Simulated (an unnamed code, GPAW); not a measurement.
**Zn3RhN (model structure): what the settings do to the optical spectrum**

Aim: to see which settings the spectrum of Zn3RhN (model structure) depends on. The cell was made here by substitution or stacking, whether or not such a phase is known. It was built so: All Ir replaced by Rh and Mn replaced by Zn in the Pm-3m structure of Mn3IrN. The cell is first relaxed with the unnamed code.

Main program and level: GPAW 26.7.0; DFT, PBE, plane-wave PAW (GPAW data sets), scalar-relativistic, RPA, optical limit.

**1. The structure**

The structure is cubic, space group Pm-3m (No. 221). Conventional cell: a = 3.633 Å, b = 3.633 Å, c = 3.633 Å, α = 90.00°, β = 90.00°, γ = 90.00°. Nearest to Rh lie 12 Zn at 2.57 Å. Nearest to Zn lie 2 N at 1.82 Å. Nearest to N lie 6 Zn at 1.82 Å. All Ir replaced by Rh and Mn replaced by Zn in the Pm-3m structure of Mn3IrN. Farther neighbours and most contacts between anions are not listed.

Coordinates:

```cif
data_structure
_symmetry_space_group_name_H-M 'Pm-3m'
_symmetry_Int_Tables_number 221
_cell_length_a 3.6331
_cell_length_b 3.6331
_cell_length_c 3.6331
_cell_angle_alpha 90.000
_cell_angle_beta 90.000
_cell_angle_gamma 90.000
_cell_volume 47.95
loop_
_atom_site_label
_atom_site_type_symbol
_atom_site_symmetry_multiplicity
_atom_site_Wyckoff_symbol
_atom_site_fract_x
_atom_site_fract_y
_atom_site_fract_z
_atom_site_occupancy
Rh1 Rh 1 a 0.00000 0.00000 0.00000 1
Zn1 Zn 3 c 0.50000 0.50000 0.00000 1
N1 N 1 b 0.50000 0.50000 0.50000 1
```

**2. Relaxation**

Spectra hang on bond lengths, so the cell is first brought to its minimum.

This step: DFT, PBE, plane-wave PAW, default files, scalar-relativistic, relaxation (unnamed code).

File input.yaml:

```yaml
crystal:
  lattice:
    - [3.63305564, 0.0, 0.0]
    - [0.0, 3.63305564, 0.0]
    - [0.0, 0.0, 3.63305564]
  atoms:
    - { symbol: Rh, position: [0.0, 0.0, 0.0] }
    - { symbol: Zn, position: [0.5, 0.5, 0.0] }
    - { symbol: Zn, position: [0.5, 0.0, 0.5] }
    - { symbol: Zn, position: [0.0, 0.5, 0.5] }
    - { symbol: "N", position: [0.5, 0.5, 0.5] }
kpoints:
  mp_grid: { grid: [6, 6, 6] }
scf:
  occupations: { method: fermi_dirac, width: 0.05 }
hamiltonian:
  xc: pbe
output:
  forces: true
  stress: true
relax:
  f_tol: 0.02
  max_steps: 50
  cell: {}
```

Command:

```bash
> dft run input.yaml --threads 1 --pin off --max-ram 4096MiB --backend cpu --events-out ev --progress --plain --runs-dir out
```

Numbers of over 12 decimals in the logs are rounded to 6 here.

The program printed:

```text
Engine: dft, aarch64-unknown-linux-gnu
Pseudopotentials: kind: paw
Pseudopotential: Rh, paw, valence charge 17, recommended cutoff 420 eV (normal), Rh.paw
Pseudopotential: Zn, paw, valence charge 12, recommended cutoff 420 eV (normal), Zn.paw
Pseudopotential: N, paw, valence charge 5, recommended cutoff 420 eV (normal), N.paw
Functional definition: PBE
  parameter kappa = 0.804
[...]
F+E_penalty+E_count = -16742.56614304 eV   max|allowed force component| = 5.561e-30 eV/Å   (the final SCF, on the basis selected at the relaxed cell)
  cell:  # Å, volume = 66.7590 Å³
    - [4.056672, 0, 0]
    - [0, 4.056672, 0]
    - [0, 0, 4.056672]
  atoms:
    - { symbol: Rh, position: [0, 0, 0] }
    - { symbol: Zn, position: [0.5, 0.5, 0] }
    - { symbol: Zn, position: [0.5, 0, 0.5] }
    - { symbol: Zn, position: [0, 0.5, 0.5] }
    - { symbol: N, position: [0.5, 0.5, 0.5] }
[key lines of the parts left out:]
SCF converged after 6 iterations
Free energy (F): -16742.566143 eV
Fermi energy:    12.724191 eV
P = ⅓ Tr σ = 0.0069 GPa (0.069 kbar)
```

It took 20 s on 1 thread of Arm Neoverse V2, shared host; peak memory 0.36 GiB.

Step by step:

| step | energy less that of the first step (eV) | largest force component (eV/Å) | pressure (GPa) | volume (Å³) |
| --- | --- | --- | --- | --- |
| 1 | 0.0000 | 0.0000 | 90.64 | 47.95 |
| 2 | -2.7586 | 0.0000 | 36.30 | 55.31 |
| 3 | -3.6243 | 0.0000 | 10.61 | 61.61 |
| 4 | -3.7339 | 0.0000 | 1.92 | 64.65 |
| 5 | -3.7367 | 0.0000 | -0.09 | 65.44 |
| 6 | -3.7368 | 0.0000 | 0.00 | 65.41 |
| 7* | -3.8695 | 0.0000 | 2.69 | 65.41 |
| 8 | -3.8781 | 0.0000 | 0.53 | 66.49 |
| 9 | -3.8780 | 0.0000 | 0.02 | 66.76 |
| 10* | -3.8809 | 0.0000 | 0.01 | 66.76 |

Relaxation steps marked * repeat the geometry before them on a plane-wave basis chosen anew for their cell, so energy and pressure can jump there.

The run keeps the 48 symmetry operations that it works with, so distortions that break them were not tested.

| conventional cell, symmetrised | before | after | change |
| --- | --- | --- | --- |
| a (Å) | 3.633 | 4.057 | +11.7 % |
| b (Å) | 3.633 | 4.057 | +11.7 % |
| c (Å) | 3.633 | 4.057 | +11.7 % |
| volume (Å³/atom) | 9.59 | 13.35 | +39.2 % |

Final coordinates:

```xyz
5
Lattice="4.0567 0.0000 0.0000 0.0000 4.0567 0.0000 0.0000 0.0000 4.0567" Properties=species:S:1:pos:R:3 pbc="T T T"
Rh    0.0000    0.0000    0.0000
Zn    2.0283    2.0283    0.0000
Zn    2.0283    0.0000    2.0283
Zn    0.0000    2.0283    2.0283
N     2.0283    2.0283    2.0283
```

The relaxation ends with a pressure of 0.01 GPa.

**3. Ground state**

The self-consistent density comes first; it also tells whether there is a gap, which decides the occupations and the need for a Drude term.

This step: DFT, PBE, plane-wave PAW (GPAW data sets), scalar-relativistic, ground state (GPAW 26.7.0).

File gs.py:

```python
from ase import Atoms
from ase.dft.bandgap import bandgap
from gpaw import GPAW, PW, FermiDirac

atoms = Atoms(['Rh', 'Zn', 'Zn', 'Zn', 'N'],
              cell=[[4.05667212, 0.00000000, 0.00000000],
                    [0.00000000, 4.05667212, 0.00000000],
                    [0.00000000, 0.00000000, 4.05667212]],
              scaled_positions=[[1.00000000, 0.00000000, 0.00000000],
                                [0.50000000, 0.50000000, 1.00000000],
                                [0.50000000, 1.00000000, 0.50000000],
                                [0.00000000, 0.50000000, 0.50000000],
                                [0.50000000, 0.50000000, 0.50000000]],
              pbc=[True, True, True])
atoms.calc = GPAW(mode=PW(400), xc='PBE', kpts={'size': (6, 6, 6), 'gamma': True},
                  occupations=FermiDirac(0.05), maxiter=150, txt='gs.txt')
print('energy (eV)', atoms.get_potential_energy())
print('Fermi level (eV)', atoms.calc.get_fermi_level())
print('valence electrons', atoms.calc.get_number_of_electrons())
print('gap (eV)', bandgap(atoms.calc, output=None)[0])
print('direct gap (eV)', bandgap(atoms.calc, direct=True, output=None)[0])
atoms.calc.write('gs.gpw')
```

Command:

```bash
> OMP_NUM_THREADS=1 python gs.py
```

The program printed:

```text
__  _  _
 | _ |_)|_||  |
 |__||  | ||/\| - 26.7.0

Versions:
  Python: 3.12.14
  ASE:    3.29.0
  Numpy:  2.5.5
  Scipy:  1.18.1
  Libxc:  7.0.0

Input parameters:
  mode=PW(ecut=400.0),
  kpts=MonkhorstPack(size=(6, 6, 6), gamma=True),
  maxiter=150,
  occupations=Occupations(name='fermi-dirac', width=0.05, fixmagmom=False),
  xc=XC(name='PBE')

Diagonalizing LCAO Hamiltonian
Converting LCAO to pw mode
   .---------.
[...]
|          0 |       -37.723 |     2.000 |
|        ... |               |           |
|         20 |         2.352 |     2.000 |
|         21 |         2.352 |     2.000 |
[...]
|         35 |        15.287 |     0.000 |
|        ... |               |           |
|         37 |        22.817 |     0.000 |

No gap
No difference between direct/indirect transitions

--- standard output ---
energy (eV) -15.981850
Fermi level (eV) 7.485919
valence electrons 56.0
gap (eV) 0.0
direct gap (eV) 0.0
[key lines of the parts left out:]
Converged in 11 steps
Free energy:     -15.990825
dipole moment: (-19.685007, -19.685007, -19.685007)  # |e|*Ang
```

Read-outs, printed or worked out from the files:

```
energy       : -15.98 eV
Fermi energy : 7.486 eV
electrons    : 56
```

There are states at the Fermi level within the smearing, so the occupations stay smeared and the carriers get a Drude term.

**4. Bands for the response**

At the fixed density, many empty bands are solved on the mesh of the response, since the spectrum sums over them.

This step: DFT, PBE, plane-wave PAW (GPAW data sets), scalar-relativistic, bands at fixed density (GPAW 26.7.0).

File nscf.py:

```python
from ase.dft.bandgap import bandgap
from gpaw import GPAW, FermiDirac

calc = GPAW('gs.gpw').fixed_density(kpts={'size': (8, 8, 8), 'gamma': True}, nbands=58, convergence={'bands': 52},
                                    occupations=FermiDirac(0.05), txt='nscf.txt')
print('gap (eV)', bandgap(calc, output=None)[0])
print('direct gap (eV)', bandgap(calc, direct=True, output=None)[0])
print('top band over the Fermi level (eV)', min(calc.get_eigenvalues(kpt=k)[51] for k in range(len(calc.get_ibz_k_points()))) - calc.get_fermi_level())
calc.write('full.gpw', mode='all')
```

Command:

```bash
> OMP_NUM_THREADS=1 python nscf.py
```

The program printed:

```text
Diagonalizing LCAO Hamiltonian
Converting LCAO to pw mode
convergence criteria:
- Maximum integral of absolute [eigenst]ate change: 4e-08 eV^2 / valence electron
maximum number of iterations: 150

SCF iterations
|iter     |      energy | eigst |  dens |
|iter:   1||             | +2.49 |       |
|iter:   2||             | +1.93 |       |
|iter:   3||             | +1.32 |       |
[...]
|iter:  15||             | -6.59 |       |
|iter:  16||             | -7.29 |       |
|iter:  17||             | -7.75c|       |
SCF steps: 17
  __  _  _
 | _ |_)|_||  |
 |__||  | ||/\| - 26.7.0

Versions:
  Python: 3.12.14
  ASE:    3.29.0
  Numpy:  2.5.5
  Scipy:  1.18.1
  Libxc:  7.0.0

Input parameters:
  mode=PW(ecut=400.0),
  convergence={'bands': 52},
  gpts=array([20, 20, 20]),
  kpts=MonkhorstPack(size=(8, 8, 8), gamma=True),
  maxiter=150,
  nbands=58,
  occupations=Occupations(name='fermi-dirac', width=0.05, fixmagmom=False),
  parallel={},
  xc=XC(name='PBE')

--- standard output ---
gap (eV) 0.0
direct gap (eV) 0.0
top band over the Fermi level (eV) 20.940084
```

**5. Dielectric function, RPA**

Local fields let the induced charge screen the field inside the cell, which as a rule lowers ε, most along directions where the density is uneven.

This step: DFT, PBE, plane-wave PAW (GPAW data sets), scalar-relativistic, RPA, optical limit (GPAW 26.7.0).

File df.py:

```python
from gpaw.response.df import DielectricFunction

df = DielectricFunction('full.gpw', frequencies={'type': 'nonlinear', 'domega0': 0.03, 'omega2': 8},
                        ecut=80,
                        eta=0.15,
                        nbands=52,
                        rate=0.1,
                        txt='df.txt')
for direction in ['x']:
    df.get_dielectric_function(xc='RPA', direction=direction, filename=f'df_{direction}.csv')
```

Command:

```bash
> OMP_NUM_THREADS=1 python df.py
```

The program printed:

```text
Using integrator: PointIntegrator
NonLinearFrequencyDescriptor(from 0.000 to 70.925 eV, 507 points)
Nonperiodic BCs:  [False False False]
Using integrator: PointIntegrator
NonLinearFrequencyDescriptor(from 0.000 to 70.925 eV, 507 points)
Nonperiodic BCs:  [False False False]
Using integrator: PointIntegrator

Calculating chi0 body with:
    Ground state adapter containing:
    Number of spins: 1
    Number of kpoints: 512
    Number of irreducible kpoints: 35
    Number of completely occupied states: 25
    Number of partially occupied states: 30

[...]
Integral kind: spectral function wings

Calculating drude chi0 with:
    Number of frequency points:507
    Plasma frequency decay rate: 0.1 eV

    Ground state adapter containing:
    Number of spins: 1
    Number of kpoints: 512
    Number of irreducible kpoints: 35
    Number of completely occupied states: 25
    Number of partially occupied states: 30

Symmetries of q_c:
    Direct symmetries (Uq -> q): 48
    Indirect symmetries (TUq -> q): 0
In total 48 allowed symmetries.

35 groups of equivalent kpoints. 93.1640625% reduction.

Integral kind: intraband
Plasma frequency:
[[3.57+0.j 0.  -0.j 0.  +0.j]
 [0.  -0.j 3.57+0.j 0.  +0.j]
 [0.  +0.j 0.  +0.j 3.57+0.j]]
```

Sum at mesh points, not converged in k. The Im ε, E ∥ x by photon energy; read off at these points:

| photon energy (eV) | Im ε, E ∥ x |
| --- | --- |
| 0.5 | 64.3 |
| 1.0 | 51.2 |
| 1.5 | 25.4 |
| 2.0 | 17.8 |
| 2.5 | 14.4 |
| 3.0 | 7.44 |
| 3.5 | 6.09 |
| 4.0 | 6.13 |
| 4.5 | 7.66 |
| 5.0 | 7.90 |
| 5.5 | 6.98 |
| 6.0 | 4.82 |
| 6.5 | 3.73 |
| 7.0 | 4.82 |
| 7.5 | 4.88 |
| 8.0 | 3.89 |
| 8.5 | 4.01 |
| 9.0 | 2.90 |
| 9.5 | 2.42 |
| 10.0 | 2.12 |
| 10.5 | 2.36 |
| 11.0 | 1.63 |
| 11.5 | 1.48 |
| 12.0 | 1.22 |
| 12.5 | 1.40 |
| 13.0 | 1.27 |
| 13.5 | 1.35 |
| 14.0 | 1.42 |
| 14.5 | 1.27 |

The Im ε, E ∥ x has a distinct peak at 0.944 eV. 

**6. Carrier damping, 0.4 eV**

The Drude term's damping is changed.

df.py, as its differences from that of step 5:

```diff
@@ -6,3 +6,3 @@
                         nbands=52,
-                        rate=0.1,
+                        rate=0.4,
                         txt='df.txt')
```

Command:

```bash
> OMP_NUM_THREADS=1 python df.py
```

The program printed:

```text
Using integrator: PointIntegrator
NonLinearFrequencyDescriptor(from 0.000 to 70.925 eV, 507 points)
Nonperiodic BCs:  [False False False]
Using integrator: PointIntegrator
NonLinearFrequencyDescriptor(from 0.000 to 70.925 eV, 507 points)
Nonperiodic BCs:  [False False False]
Using integrator: PointIntegrator

Calculating chi0 body with:
    Ground state adapter containing:
    Number of spins: 1
    Number of kpoints: 512
    Number of irreducible kpoints: 35
    Number of completely occupied states: 25
    Number of partially occupied states: 30

[...]
Integral kind: spectral function wings

Calculating drude chi0 with:
    Number of frequency points:507
    Plasma frequency decay rate: 0.4 eV

    Ground state adapter containing:
    Number of spins: 1
    Number of kpoints: 512
    Number of irreducible kpoints: 35
    Number of completely occupied states: 25
    Number of partially occupied states: 30

Symmetries of q_c:
    Direct symmetries (Uq -> q): 48
    Indirect symmetries (TUq -> q): 0
In total 48 allowed symmetries.

35 groups of equivalent kpoints. 93.1640625% reduction.

Integral kind: intraband
Plasma frequency:
[[3.57+0.j 0.  -0.j 0.  +0.j]
 [0.  -0.j 3.57+0.j 0.  +0.j]
 [0.  +0.j 0.  +0.j 3.57+0.j]]
```

The runs together. The Im ε by photon energy; read off at these points:

| photon energy (eV) | base run | carrier damping, 0.4 eV |
| --- | --- | --- |
| 0.50 | 64.3 | - |
| 1.00 | 51.2 | - |
| 1.50 | 25.4 | 27.3 |
| 2.00 | 17.8 | 18.7 |
| 2.50 | 14.4 | 14.9 |
| 3.00 | 7.44 | 7.71 |
| 3.50 | 6.09 | 6.26 |
| 4.00 | 6.13 | 6.25 |
| 4.50 | 7.66 | 7.74 |
| 4.79 | 8.38 | 8.44 |
| 5.00 | 7.90 | 7.96 |
| 5.50 | 6.98 | 7.03 |
| 6.00 | 4.82 | 4.85 |
| 6.50 | 3.73 | 3.76 |
| 7.00 | 4.82 | 4.84 |
| 7.50 | 4.88 | 4.89 |
| 8.00 | 3.89 | 3.91 |
| 8.50 | 4.01 | 4.02 |
| 9.00 | 2.90 | 2.91 |
| 9.50 | 2.42 | 2.42 |
| 10.00 | 2.12 | 2.12 |
| 10.50 | 2.36 | 2.37 |
| 11.00 | 1.63 | 1.63 |
| 11.50 | 1.48 | 1.48 |
| 12.00 | 1.22 | 1.23 |
| 12.50 | 1.40 | 1.40 |
| 13.00 | 1.27 | 1.28 |
| 13.50 | 1.35 | 1.35 |
| 14.00 | 1.42 | 1.42 |
| 14.50 | 1.27 | 1.27 |

The Im ε (base run) has a distinct peak at 0.944 eV. 

(Continued in part 2 of 2.)

[Machine, clock and banner lines and Python warnings are left out of the logs.]

[Logs are printed without paths, hosts, clocks, repeated set-up lines and the standing remarks that a program may print on its own settings, such as how far it seeks lower states.]

[Hosts, paths, dates, database ids (printed as entryN), source tags and the programs' standing remarks are cut or masked in the printed files.]
